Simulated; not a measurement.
## Ti2FeS4: parallel and opposed starts: cost of one run

PBEsol with U = 3 eV on Ti d and U = 4.5 eV on Fe d; plane-wave spin-polarised DFT, collinear, default PAW files, self-consistent single point. The cell holds 14 atoms.

To compare like with like, the orbital state of the lowest run so far is carried over.

This order needs a doubled cell of 14 atoms.

The input, input.yaml:

```yaml
crystal:
  lattice:
    - [12.85058, -3.362218, 0.0]
    - [12.85058, 0.0, 0.0]
    - [3.754848, -1.681109, 5.269907]
  atoms:
    - { symbol: Ti, position: [0.877531, 0.255098, 0.244938], spin: 1.0 }
    - { symbol: Ti, position: [0.377531, 0.255098, 0.244938], spin: -1.0 }
    - { symbol: Ti, position: [0.622469, 0.744902, 0.755062], spin: -1.0 }
[... 5 atom lines left out ...]
    - { symbol: S, position: [0.603245, 0.118631, 0.79351] }
    - { symbol: S, position: [0.103245, 0.118631, 0.79351] }
    - { symbol: S, position: [0.645487, 0.376375, 0.709026] }
    - { symbol: S, position: [0.145487, 0.376375, 0.709026] }
    - { symbol: S, position: [0.854513, 0.623625, 0.290974] }
    - { symbol: S, position: [0.354513, 0.623625, 0.290974] }
magnetization:
  spin_polarized: true
kpoints:
  mp_grid: { grid: [7, 7, 7] }
hamiltonian:
  xc: pbesol
  hubbard:
    occupation_matrices:
      a0_more:
        matrix:
          - [0.3072, 0.0361, -0.0701, 0.0507, -0.0004]
          - [0.0361, 0.533, -0.2422, 0.2303, 0.0205]
          - [-0.0701, -0.2422, 0.3126, -0.1808, -0.0234]
          - [0.0507, 0.2303, -0.1808, 0.3365, 0.0313]
          - [-0.0004, 0.0205, -0.0234, 0.0313, 0.3089]
      a0_less:
        matrix:
          - [0.2819, -0.0534, -0.0015, -0.0002, -0.007]
          - [-0.0534, 0.1192, 0.0096, -0.0036, -0.0044]
          - [-0.0015, 0.0096, 0.1172, 0.0076, 0.0183]
          - [-0.0002, -0.0036, 0.0076, 0.1151, -0.001]
          - [-0.007, -0.0044, 0.0183, -0.001, 0.2982]
      a1_more:
        matrix:
          - [0.3072, 0.0361, 0.0701, 0.0507, 0.0004]
          - [0.0361, 0.533, 0.2422, 0.2303, -0.0205]
          - [0.0701, 0.2422, 0.3126, 0.1808, -0.0234]
          - [0.0507, 0.2303, 0.1808, 0.3365, -0.0313]
          - [0.0004, -0.0205, -0.0234, -0.0313, 0.3089]
      a1_less:
        matrix:
          - [0.2819, -0.0534, 0.0015, -0.0002, 0.007]
          - [-0.0534, 0.1192, -0.0096, -0.0036, 0.0044]
          - [0.0015, -0.0096, 0.1172, -0.0076, 0.0183]
          - [-0.0002, -0.0036, -0.0076, 0.1151, 0.001]
          - [0.007, 0.0044, 0.0183, 0.001, 0.2982]
      a2_more:
        matrix:
          - [0.9928, 0.0017, 0.0, 0.0028, 0.0]
          - [0.0017, 0.9786, 0.0, 0.0005, 0.0]
          - [0.0, 0.0, 0.9849, 0.0, 0.0055]
          - [0.0028, 0.0005, 0.0, 0.9773, 0.0]
          - [0.0, 0.0, 0.0055, 0.0, 0.9899]
      a2_less:
        matrix:
          - [0.1312, -0.1592, 0.0, 0.1517, 0.0]
          - [-0.1592, 0.4939, 0.0, -0.2684, 0.0]
          - [0.0, 0.0, 0.1824, 0.0, -0.0535]
          - [0.1517, -0.2684, 0.0, 0.6951, 0.0]
          - [0.0, 0.0, -0.0535, 0.0, 0.0765]
    sites:
      - { site: 0, l: d, u_eff: 3.0, starting_ns: [{ spin: up, occupation_matrix: a0_more }, { spin: down, occupation_matrix: a0_less }] }
      - { site: 1, l: d, u_eff: 3.0, starting_ns: [{ spin: up, occupation_matrix: a0_less }, { spin: down, occupation_matrix: a0_more }] }
      - { site: 2, l: d, u_eff: 3.0, starting_ns: [{ spin: up, occupation_matrix: a1_less }, { spin: down, occupation_matrix: a1_more }] }
      - { site: 3, l: d, u_eff: 3.0, starting_ns: [{ spin: up, occupation_matrix: a1_more }, { spin: down, occupation_matrix: a1_less }] }
      - { site: 4, l: d, u_eff: 4.5, starting_ns: [{ spin: up, occupation_matrix: a2_more }, { spin: down, occupation_matrix: a2_less }] }
      - { site: 5, l: d, u_eff: 4.5, starting_ns: [{ spin: up, occupation_matrix: a2_less }, { spin: down, occupation_matrix: a2_more }] }
    projectors: ortho-atomic
scf:
  occupations: { method: fermi_dirac, width: 0.02 }
  lower_state_search: "off"
checkpoint:
  write: ground.run
  compress: false
  write_wavefunctions: false
  write_every: 100000
```

Started as:

```console
$ dft run input.yaml --threads 8 --pin off --max-ram 15360MiB --backend cpu --events-out ev --progress --plain --runs-dir out
```

The cutoff in use is 420 eV. For reference, a run of the same kind (7 atoms, 78 k-points, 42 bands, 2,235 plane waves and two spins; 24 SCF cycles) took 37 s and 1 GiB on the same hardware.

What time and memory should one allow on 8 threads of Arm Neoverse N1, shared host?

A cutoff of 420 eV is a sphere of radius 10.5 Å⁻¹, so a cell of 228 Å³ holds about V·G³/6π² = 4,450 plane waves. Symmetry cuts the 7×7×7 mesh from 343 to 100 points. The run has 100 k-points, 84 bands, 4,477 plane waves and two spins. Taking the work of a cycle as k-points × spins × bands × plane waves, that is 5.1 times the reference, or 3.2 min at the reference's 24 cycles. The run needed 29 SCF cycles, which makes it about 3.8 min. One copy of the wavefunctions takes 1.1 GiB at 16 bytes a coefficient, against 0.22 GiB in the reference; grids, projectors and work arrays come on top. Measured: about 2.7 min, with a peak of 3.3 GiB. The run was quicker than this simple count says.

[Logs and program files are shortened in this print: banners, set-up blocks, solver, clock and traceback lines can be left out without a mark of their own.]

[Logs are printed without paths, hosts, clocks, repeated set-up lines and the standing remarks that a program may print on its own settings, such as how far it seeks lower states.]

[Hosts, paths, dates, database ids (printed as entryN), source tags and the programs' standing remarks are cut or masked in the printed files.]

[Where a cell is said to come from a database of computed structures, the database is the Materials Project.]
